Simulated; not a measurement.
# GaN under biaxial strain, [111] free

How do the gap, the valleys and the masses of GaN change in a film strained to its substrate, grown along [111]? The cell was relaxed beforehand at this level; its volume lies 0.6 % under that of the starting entry.

Calculated with an electronic-structure code; DFT r2SCAN, spin-orbit coupling, plane waves, PAW; PAW set soft_1.

**1. The structure**

Symmetry: F-43m, No. 216, cubic system. Conventional cell: a = 4.498 Å, b = 4.498 Å, c = 4.498 Å, α = 90.00°, β = 90.00°, γ = 90.00°. Nearest to Ga lie 4 N at 1.95 Å. Nearest to N lie 4 Ga at 1.95 Å. Farther neighbours and most contacts between anions are not listed.

**2. Tighter thresholds**

The runs that follow take small differences, which need a base closer to rest than an ordinary relaxation gives.

The input, input.yaml:

```yaml
crystal:
  lattice:
    - [0.0, 2.2488781877, 2.2488781877]
    - [2.2488781877, 0.0, 2.2488781877]
    - [2.2488781877, 2.2488781877, 0.0]
  atoms:
    - { symbol: Ga, position: [0.0, 0.0, 0.0] }
    - { symbol: "N", position: [0.25, 0.25, 0.25] }
kpoints:
  mp_grid: { grid: [8, 8, 8] }
hamiltonian:
  xc: r2scan
  pseudopotentials: { kind: paw_fr, paw: { folder: soft_1 } }
scf:
  occupations: { method: fixed }
output:
  forces: true
  stress: true
  eigenvalues: true
basis:
  ecutwfc: 600.0
magnetization:
  noncollinear: true
  spin_orbit: true
relax:
  adjacent_minimum: "off"
  f_tol: 0.001
  max_steps: 60
  cell: { stress_tol: 0.01 }
```

Launch:

```
$ dft run input.yaml --threads 4 --pin off --max-ram 9216MiB --backend cpu --events-out ev --progress --plain --runs-dir out
```

Numbers of over 12 decimals in the logs are rounded to 6 here.

What it wrote:

```text
Engine: dft, x86_64-unknown-linux-gnu
Pseudopotentials: kind: paw_fr
Pseudopotential: Ga, paw, valence charge 13, recommended cutoff 500 eV (meta_gga), soft_1/Ga.paw
Pseudopotential: N, paw, valence charge 5, recommended cutoff 500 eV (meta_gga), soft_1/N.paw
Functional definition: r2SCAN
  parameter k0 = 0.174
  parameter k1 = 0.065
  parameter a1 = 4.9479
[...]
F+E_penalty+E_count = -4173.88418910 eV   max|allowed force component| = 1.388e-17 eV/Å   (the final SCF, on the basis selected at the relaxed cell)
  cell:  # Å, volume = 22.7472 Å³
    - [0.0, 2.2488781877, 2.2488781877]
    - [2.2488781877, 0.0, 2.2488781877]
    - [2.2488781877, 2.2488781877, 0.0]
  atoms:
    - { symbol: Ga, position: [0.0, 0.0, 0.0] }
    - { symbol: N, position: [0.25, 0.25, 0.25] }
[key lines of the parts left out:]
SCF converged after 5 iterations
Magnetization: |M| = 0.0000 μB,  M = (+0.0000, +0.0000, +0.0000) μB
Free energy (F): -4173.884189 eV
Fermi energy:    9.456649 eV
P = ⅓ Tr σ = 0.0047 GPa (0.047 kbar)
```

Wall time 9.5 s (4 threads of Intel Xeon at 2.70GHz, shared host); peak memory 0.58 GiB; 31 s of CPU time.

Little changed from the start: no atom moved by 0.005 Å and no cell edge by 0.1 %.

Numbers from this step:

```
free energy                         : -4173.8842 eV
pressure                            : 0.004719 GPa
energy per atom                     : -2086.9421 eV
volume per atom                     : 11.37 Å³/atom
VBM k                               : 0, 0, 0
CBM k                               : 0, 0, 0
gap on the ground-state mesh        : 2.167 eV
direct gap on the ground-state mesh : 2.167 eV
```

**3. Cell, strain +0 %**

A single point: the atoms stay put, and the electrons are solved self-consistently.

The unstrained member of the series.

input.yaml, as its differences from that of step 2:

```diff
@@ -14,3 +14,3 @@
 scf:
-  occupations: { method: fixed }
+  occupations: { method: gaussian, width: 0.02 }
 output:
@@ -24,6 +24 @@
   spin_orbit: true
-relax:
-  adjacent_minimum: "off"
-  f_tol: 0.001
-  max_steps: 60
-  cell: { stress_tol: 0.01 }
```

What it wrote:

```text
[...]
Crystal: 2 atoms, lattice volume = 22.747 Å³
Basis set: ecut = 600 eV, 749 PW (Γ), exchange–correlation on 108×108×108 points (64 copies of the dense FFT grid, shifted against one another)
Bands: 26, of which v1, the nominal top of the filled ones, is band 18 counted from 1 (17 counted from 0)
[...]
k-point 1: bands = [... 14 lower, 9.2807, 9.2807, 9.2866, 9.2949, 12.7779, 12.7779, 19.7904, 19.7904, ... 4 higher]
  k-point 2: bands = [... 14 lower, 8.9056, 8.9056, 8.9166, 8.9280, 14.0474, 14.0474, 18.9799, 18.9799, ... 4 higher]
  k-point 28: bands = [... 14 lower, 5.6235, 5.6260, 5.7125, 5.7596, 16.1927, 16.2003, 18.6598, 18.6698, ... 4 higher]
[key lines of the parts left out:]
SCF converged after 8 iterations
Magnetization: |M| = 0.0000 μB,  M = (+0.0000, +0.0000, +0.0000) μB
Free energy (F): -4173.884189 eV
Fermi energy:    10.540396 eV
P = ⅓ Tr σ = 0.0046 GPa (0.046 kbar)
```

Wall time 6.2 s (4 threads); peak memory 0.56 GiB.

The pressure is 0.00 GPa.

The run ends at a pressure of 0.00 GPa.

**4. Band edges, strain +0 %**

Central differences along 13 directions give the curvature at each extremum. Two step lengths are used, which the caption names.

input.yaml, the sections that differ from step 3:

```yaml
scf:
  occupations: { method: gaussian, width: 0.01 }
  n_extra_bands: 16
output:
  eigenvalues: true
  eigenstates:
    kpoints:
      - [0.0, 0.0, 0.0]
      - [0.0, 0.002863361, 0.002863361]
      - [0.002863361, 0.0, 0.002863361]
      - [0.002863361, 0.002863361, 0.0]
      - [0.002024702, 0.002024702, 0.004049403]
      - [-0.002024702, 0.002024702, 0.0]
      - [0.002024702, 0.004049403, 0.002024702]
      - [-0.002024702, 0.0, 0.002024702]
      [... 98 more points cut here ...]
checkpoint:
  read: start.run
  write: ck
  compress: false
  write_wavefunctions: false
  write_every: 100000
# crystal, kpoints, hamiltonian, basis, magnetization: as in step 3
```

What it wrote:

```text
[...]
Crystal: 2 atoms, lattice volume = 22.747 Å³
Basis set: ecut = 600 eV, 749 PW (Γ), exchange–correlation on 108×108×108 points (64 copies of the dense FFT grid, shifted against one another)
Bands: 34, of which v1, the nominal top of the filled ones, is band 18 counted from 1 (17 counted from 0)
Symmetry: 24 space group operations + 24 with time reversal
[...]
k-point 0: bands = [... 14 lower, 9.4566, 9.4566, 9.4566, 9.4566, 11.6241, 11.6241, 20.3060, 20.3060, ... 12 higher]
  k-point 1: bands = [... 14 lower, 9.2807, 9.2807, 9.2866, 9.2949, 12.7779, 12.7779, 19.7904, 19.7904, ... 12 higher]
  k-point 2: bands = [... 14 lower, 8.9056, 8.9056, 8.9166, 8.9280, 14.0474, 14.0474, 18.9800, 18.9800, ... 12 higher]
  k-point 28: bands = [... 14 lower, 5.6235, 5.6260, 5.7125, 5.7596, 16.1927, 16.2004, 18.6598, 18.6698, ... 12 higher]
[key lines of the parts left out:]
SCF converged after 2 iterations
Magnetization: |M| = 0.0000 μB,  M = (+0.0000, +0.0000, +0.0000) μB
Free energy (F): -4173.884189 eV
Fermi energy:    10.540368 eV
```

The job ended after 10 s (4 threads; peak memory 0.56 GiB).

Principal masses from central differences at 0.008 and 0.03 1/Å; none where several bands meet, where no mass tensor could be fitted or where the gap at the point is too small for a parabola. Band extrema:

```
      band  point  k1  k2  k3  valleys in the zone  degeneracy  E - E_VBM (eV)  direct gap there (eV)  m1 (m_e)  m2 (m_e)  m3 (m_e)  DOS mass of one valley (m_e)  conductivity mass (m_e)  non-parabolicity (1/eV)
conduction      Γ   0   0   0                    1           2           2.167                  2.167     0.171     0.171     0.171                         0.171                    0.171                        -
   valence      Γ   0   0   0                    1           4               0                  2.167         -         -         -                             -                        -                        -
```

The gap is 2.167 eV.

**5. Cell, strain -0.5 %**

The strain in the plane is imposed. The free axis is adjusted in a few runs until its stress vanishes, with the ions relaxed where symmetry leaves them free; the last run is shown.

The cell differs from the one that the last finished run ended in (α 60.0 → 59.7°, β 60.0 → 59.7°, γ 60.0 → 59.7°; other edges change by under 0.2 %).

input.yaml, the sections that differ from step 4:

```yaml
crystal:
  lattice:
    - [0.0107628367, 2.2483966334, 2.2483966334]
    - [2.2483966334, 0.0107628367, 2.2483966334]
    - [2.2483966334, 2.2483966334, 0.0107628367]
  atoms:
    - { symbol: Ga, position: [0.0, 0.0, 0.0] }
    - { symbol: "N", position: [0.25, 0.25, 0.25] }
scf:
  occupations: { method: gaussian, width: 0.02 }
output:
  forces: true
  stress: true
  eigenvalues: true
relax:
  adjacent_minimum: "off"
  f_tol: 0.001
  max_steps: 60
# kpoints, hamiltonian, basis, magnetization: as in step 4
# checkpoint: removed
```

What it wrote:

```text
[...]
k-point 64: bands = [... 14 lower, 8.5796, 8.5796, 8.6035, 8.6035, 14.9266, 14.9266, 19.0740, 19.0740, ... 4 higher]
--- Relaxed structure (4 steps of the walk, 4 accepted, 0 SCFs on fresh bases) ---
  F+E_penalty+E_count = -4173.88252814 eV   max|allowed force component| = 1.900e-4 eV/Å
  atoms:
    - { symbol: Ga, position: [0.00035442, 0.00035442, 0.00035442] }
    - { symbol: N, position: [0.249646, 0.249646, 0.249646] }
[key lines of the parts left out:]
SCF converged after 2 iterations
Magnetization: |M| = 0.0000 μB,  M = (+0.0000, +0.0000, +0.0000) μB
Free energy (F): -4173.882528 eV
Fermi energy:    10.694257 eV
P = ⅓ Tr σ = 1.5706 GPa (15.706 kbar)
```

Run time: 35 s. Hardware: 4 threads; peak memory 0.63 GiB.

No atom moved by 0.005 Å in the relaxation.

With a free strain of +0.22 %, built into this cell, the stress on the free axis is gone.

**6. Band edges, strain -0.5 %**

The input, input.yaml:

```yaml
crystal:
  lattice:
    - [0.0107628367, 2.2483966334, 2.2483966334]
    - [2.2483966334, 0.0107628367, 2.2483966334]
    - [2.2483966334, 2.2483966334, 0.0107628367]
  atoms:
    - { symbol: Ga, position: [0.0003544201, 0.0003544201, 0.0003544201] }
    - { symbol: "N", position: [0.2496455799, 0.2496455799, 0.2496455799] }
kpoints:
  mp_grid: { grid: [8, 8, 8] }
hamiltonian:
  xc: r2scan
  pseudopotentials: { kind: paw_fr, paw: { folder: soft_1 } }
scf:
  occupations: { method: gaussian, width: 0.01 }
  n_extra_bands: 16
output:
  eigenvalues: true
  eigenstates:
    kpoints:
      - [0.0, 0.0, 0.0]
      - [1.3704e-05, 0.002862748, 0.002862748]
      - [0.002862748, 1.3704e-05, 0.002862748]
      - [0.002862748, 0.002862748, 1.3704e-05]
      - [0.002033958, 0.002033958, 0.004048536]
      - [-0.002014578, 0.002014578, 0.0]
      - [0.002033958, 0.004048536, 0.002033958]
      - [-0.002014578, 0.0, 0.002014578]
      [... 98 more points cut here ...]
basis:
  ecutwfc: 600.0
magnetization:
  noncollinear: true
  spin_orbit: true
checkpoint:
  read: start.run
  write: ck
  compress: false
  write_wavefunctions: false
  write_every: 100000
```

What it wrote:

```text
[...]
Crystal: 2 atoms, lattice volume = 22.569 Å³
Basis set: ecut = 600 eV, 737 PW (Γ), exchange–correlation on 108×108×108 points (64 copies of the dense FFT grid, shifted against one another)
Bands: 34, of which v1, the nominal top of the filled ones, is band 18 counted from 1 (17 counted from 0)
Symmetry: 6 space group operations + 6 with time reversal
[...]
k-point 0: bands = [... 14 lower, 9.5867, 9.5867, 9.5930, 9.5930, 11.7955, 11.7955, 20.4568, 20.4568, ... 12 higher]
  k-point 1: bands = [... 14 lower, 9.3745, 9.3774, 9.4169, 9.4222, 12.9402, 12.9410, 19.9855, 19.9870, ... 12 higher]
  k-point 2: bands = [... 14 lower, 8.9966, 9.0000, 9.0377, 9.0458, 14.2058, 14.2065, 19.1622, 19.1623, ... 12 higher]
  k-point 64: bands = [... 14 lower, 8.5796, 8.5796, 8.6035, 8.6035, 14.9266, 14.9266, 19.0740, 19.0740, ... 12 higher]
[key lines of the parts left out:]
SCF converged after 2 iterations
Magnetization: |M| = 0.0000 μB,  M = (+0.0000, +0.0000, +0.0000) μB
Free energy (F): -4173.882528 eV
Fermi energy:    10.694258 eV
```

It took 18 s on 4 threads; peak memory 0.63 GiB.

Principal masses from central differences at 0.008 and 0.03 1/Å; none where several bands meet, where no mass tensor could be fitted or where the gap at the point is too small for a parabola; none for the valence maximum, since another band lies close below it and the curvature changes within a few kT or between the two step lengths. Band extrema:

```
      band  point  k1  k2  k3  valleys in the zone  degeneracy  E - E_VBM (eV)  direct gap there (eV)  m1 (m_e)  m2 (m_e)  m3 (m_e)  DOS mass of one valley (m_e)  conductivity mass (m_e)  non-parabolicity (1/eV)
conduction      Γ   0   0   0                    1           2           2.203                  2.203     0.172     0.176     0.176                         0.175                    0.175                        -
   valence      Γ   0   0   0                    1           2               0                  2.203         -         -         -                             -                        -                        -
```

The gap is 2.203 eV, +35 meV against the first member of the series.

**7. Cell, strain +0.5 %**

The cell differs from the one that the last finished run ended in (α 59.7 → 60.3°, β 59.7 → 60.3°, γ 59.7 → 60.3°; other edges change by under 0.2 %).

input.yaml, the sections that differ from step 6:

```yaml
crystal:
  lattice:
    - [-0.0106545447, 2.2494680339, 2.2494680339]
    - [2.2494680339, -0.0106545447, 2.2494680339]
    - [2.2494680339, 2.2494680339, -0.0106545447]
  atoms:
    - { symbol: Ga, position: [0.0, 0.0, 0.0] }
    - { symbol: "N", position: [0.25, 0.25, 0.25] }
scf:
  occupations: { method: gaussian, width: 0.02 }
output:
  forces: true
  stress: true
  eigenvalues: true
relax:
  adjacent_minimum: "off"
  f_tol: 0.001
  max_steps: 60
# kpoints, hamiltonian, basis, magnetization: as in step 6
# checkpoint: removed
```

What it wrote:

```text
[...]
Crystal: 2 atoms, lattice volume = 22.927 Å³
Basis set: ecut = 600 eV, 749 PW (Γ), exchange–correlation on 108×108×108 points (64 copies of the dense FFT grid, shifted against one another)
Bands: 26, of which v1, the nominal top of the filled ones, is band 18 counted from 1 (17 counted from 0)
[...]
k-point 64: bands = [... 14 lower, 8.2944, 8.2944, 8.3187, 8.3187, 14.4361, 14.4361, 18.8029, 18.8029, ... 4 higher]
--- Relaxed structure (4 steps of the walk, 4 accepted, 0 SCFs on fresh bases) ---
  F+E_penalty+E_count = -4173.88257071 eV   max|allowed force component| = 7.836e-4 eV/Å
  atoms:
    - { symbol: Ga, position: [-0.000331905, -0.000331905, -0.000331905] }
    - { symbol: N, position: [0.250332, 0.250332, 0.250332] }
[key lines of the parts left out:]
SCF converged after 2 iterations
Magnetization: |M| = 0.0000 μB,  M = (+0.0000, +0.0000, +0.0000) μB
Free energy (F): -4173.882571 eV
Fermi energy:    10.407411 eV
P = ⅓ Tr σ = -1.5108 GPa (-15.108 kbar)
```

The job ended after 35 s (4 threads; peak memory 0.64 GiB).

Hardly anything moved in the relaxation; the energy changed by under 0.2 meV an atom.

With a free strain of -0.21 %, built into this cell, the stress on the free axis is gone.

**8. Band edges, strain +0.5 %**

The input, input.yaml:

```yaml
crystal:
  lattice:
    - [-0.0106545447, 2.2494680339, 2.2494680339]
    - [2.2494680339, -0.0106545447, 2.2494680339]
    - [2.2494680339, 2.2494680339, -0.0106545447]
  atoms:
    - { symbol: Ga, position: [-0.0003319047, -0.0003319047, -0.0003319047] }
    - { symbol: "N", position: [0.2503319047, 0.2503319047, 0.2503319047] }
kpoints:
  mp_grid: { grid: [8, 8, 8] }
hamiltonian:
  xc: r2scan
  pseudopotentials: { kind: paw_fr, paw: { folder: soft_1 } }
scf:
  occupations: { method: gaussian, width: 0.01 }
  n_extra_bands: 16
output:
  eigenvalues: true
  eigenstates:
    kpoints:
      - [0.0, 0.0, 0.0]
      - [-1.3566e-05, 0.002864112, 0.002864112]
      - [0.002864112, -1.3566e-05, 0.002864112]
      - [0.002864112, 0.002864112, -1.3566e-05]
      - [0.00201564, 0.00201564, 0.004050466]
      - [-0.002034825, 0.002034825, 0.0]
      - [0.00201564, 0.004050466, 0.00201564]
      - [-0.002034825, 0.0, 0.002034825]
      [... 98 more points cut here ...]
basis:
  ecutwfc: 600.0
magnetization:
  noncollinear: true
  spin_orbit: true
checkpoint:
  read: start.run
  write: ck
  compress: false
  write_wavefunctions: false
  write_every: 100000
```

What it wrote:

```text
[...]
Crystal: 2 atoms, lattice volume = 22.927 Å³
Basis set: ecut = 600 eV, 749 PW (Γ), exchange–correlation on 108×108×108 points (64 copies of the dense FFT grid, shifted against one another)
Bands: 34, of which v1, the nominal top of the filled ones, is band 18 counted from 1 (17 counted from 0)
Symmetry: 6 space group operations + 6 with time reversal
[...]
k-point 0: bands = [... 14 lower, 9.3225, 9.3225, 9.3644, 9.3644, 11.4505, 11.4505, 20.1205, 20.1205, ... 12 higher]
  k-point 1: bands = [... 14 lower, 9.1525, 9.1556, 9.1919, 9.1973, 12.6126, 12.6134, 19.5942, 19.5956, ... 12 higher]
  k-point 2: bands = [... 14 lower, 8.7868, 8.7900, 8.8246, 8.8327, 13.8861, 13.8867, 18.7982, 18.7985, ... 12 higher]
  k-point 64: bands = [... 14 lower, 8.2944, 8.2944, 8.3187, 8.3187, 14.4361, 14.4361, 18.8029, 18.8029, ... 12 higher]
[key lines of the parts left out:]
SCF converged after 2 iterations
Magnetization: |M| = 0.0000 μB,  M = (+0.0000, +0.0000, +0.0000) μB
Free energy (F): -4173.882571 eV
Fermi energy:    10.407411 eV
```

It took 13 s on 4 threads; peak memory 0.63 GiB.

Principal masses from central differences at 0.008 and 0.03 1/Å; none where several bands meet, where no mass tensor could be fitted or where the gap at the point is too small for a parabola; none for the valence maximum, since another band lies close below it and the curvature changes within a few kT or between the two step lengths. Band extrema:

```
      band  point  k1  k2  k3  valleys in the zone  degeneracy  E - E_VBM (eV)  direct gap there (eV)  m1 (m_e)  m2 (m_e)  m3 (m_e)  DOS mass of one valley (m_e)  conductivity mass (m_e)  non-parabolicity (1/eV)
conduction      Γ   0   0   0                    1           2           2.086                  2.086     0.167     0.167      0.17                         0.168                    0.168                        -
   valence      Γ   0   0   0                    1           2               0                  2.086         -         -         -                             -                        -                        -
```

The gap is 2.086 eV, -81 meV against the first member of the series.

**9. Cell, strain -1 %**

The cell differs from the one that the last finished run ended in (α 60.3 → 59.4°, β 60.3 → 59.4°, γ 60.3 → 59.4°; other edges change by under 0.2 %).

input.yaml, the sections that differ from step 8:

```yaml
crystal:
  lattice:
    - [0.0215740799, 2.2479634857, 2.2479634857]
    - [2.2479634857, 0.0215740799, 2.2479634857]
    - [2.2479634857, 2.2479634857, 0.0215740799]
  atoms:
    - { symbol: Ga, position: [0.0, 0.0, 0.0] }
    - { symbol: "N", position: [0.25, 0.25, 0.25] }
scf:
  occupations: { method: gaussian, width: 0.02 }
output:
  forces: true
  stress: true
  eigenvalues: true
relax:
  adjacent_minimum: "off"
  f_tol: 0.001
  max_steps: 60
# kpoints, hamiltonian, basis, magnetization: as in step 8
# checkpoint: removed
```

What it wrote:

```text
[...]
Crystal: 2 atoms, lattice volume = 22.392 Å³
Basis set: ecut = 600 eV, 737 PW (Γ), exchange–correlation on 108×108×108 points (64 copies of the dense FFT grid, shifted against one another)
Bands: 26, of which v1, the nominal top of the filled ones, is band 18 counted from 1 (17 counted from 0)
[...]
k-point 64: bands = [... 14 lower, 8.7257, 8.7257, 8.7493, 8.7493, 15.1772, 15.1772, 19.2093, 19.2093, ... 4 higher]
--- Relaxed structure (4 steps of the walk, 4 accepted, 0 SCFs on fresh bases) ---
  F+E_penalty+E_count = -4173.87748589 eV   max|allowed force component| = 3.847e-4 eV/Å
  atoms:
    - { symbol: Ga, position: [0.000730382, 0.000730382, 0.000730382] }
    - { symbol: N, position: [0.249270, 0.249270, 0.249270] }
[key lines of the parts left out:]
SCF converged after 2 iterations
Magnetization: |M| = 0.0000 μB,  M = (+0.0000, +0.0000, +0.0000) μB
Free energy (F): -4173.877486 eV
Fermi energy:    10.848708 eV
P = ⅓ Tr σ = 3.1937 GPa (31.937 kbar)
```

Elapsed: 34 s, on 4 threads; peak memory 0.65 GiB; 2 min of CPU time.

The steps of the relaxation:

```
step  energy less that of the first step (eV)  largest force component (eV/Å)
   1                                   0.0000                          0.0837
   2                                  -0.0004                          0.0577
   3                                  -0.0008                          0.0009
   4                                  -0.0008                          0.0004
```

Forces are held to the 6 operations that the run works with; a distortion that breaks them can't arise in this run.

Final coordinates:

```xyz
2
Lattice="0.0216 2.2480 2.2480 2.2480 0.0216 2.2480 2.2480 2.2480 0.0216" Properties=species:S:1:pos:R:3 pbc="T T T"
Ga    0.0033    0.0033    0.0033
N     1.1261    1.1261    1.1261
```

With a free strain of +0.44 %, built into this cell, the stress on the free axis is gone.

(Part 1 of 3 ends here.)

[Launcher and loader lines and one remark on files are left out of these logs.]

[Logs are printed without paths, hosts, clocks, repeated set-up lines and the standing remarks that a program may print on its own settings, such as how far it seeks lower states.]

[Hosts, paths, dates, database ids (printed as entryN), source tags and the programs' standing remarks are cut or masked in the printed files.]
